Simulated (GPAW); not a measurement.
Records of electronic-structure calculations.

## Quasiparticle gap of HgS (P3_221) in GPAW

It takes space group P3_221 (No. 154, trigonal). Conventional cell: a = 4.431 Å, b = 4.431 Å, c = 9.746 Å, α = 90.00°, β = 90.00°, γ = 120.00°. Hg has 2 S at 2.39 Å nearest. Nearest to S lie 2 Hg at 2.39 Å. Farther neighbours and most contacts between anions are not listed.

```
method               : DFT, PBE, plane waves, PAW (and 1 further level or step)
program              : GPAW 26.7.0
settings of one run  : cutoff 450 eV, GPAW PAW setups 1.2.1 data release, 3×3×2 k-mesh, nbands 143
cost                 : 4 runs, 55 s in all on 8 MPI ranks of AMD EPYC 9B45 (Zen 5), shared host (the runs of this entry)
notes                : The cell and positions are those that the Materials Project relaxed with its own functionals (PBE, PBE+U or r2SCAN), kept fixed. Limits: no spin-orbit coupling. Bands and cutoff are finite, so the gap is not at the basis limit. The miss can reach some tenths of an eV and take either sign; the mesh is an error of its own. The 3×3×2 mesh is coarse for this cell, which bears on the long-range parts of exchange and screening.
PBE gap              : 1.70 eV, indirect (only 27 meV under the direct gap)
G0W0 gap on the mesh : 2.74 eV
GW settings          : 3×3×2 mesh, 133 bands, screening to 50 eV, Godby-Needs plasmon pole
known limits         : not at the basis limit; no spin-orbit coupling; coarse k mesh
```

G0W0 moves the gap on the mesh from 1.71 eV to 2.74 eV (+1.03 eV), with Z of 0.78 and 0.80 at the edges. Only 2 of the mesh's irreducible points were corrected, so a valley elsewhere could overtake.

[Paths, hosts, dates, memory and timing lines, banners, echoed tables and standing remarks are left out of the program output.]

[Logs are printed without paths, hosts, clocks, repeated set-up lines and the standing remarks that a program may print on its own settings, such as how far it seeks lower states.]

[Runs of the session that timed out or met a known fault of the program may be left out.]

[Hosts, paths, dates, database ids (printed as entryN), source tags and the programs' standing remarks are cut or masked in the printed files.]
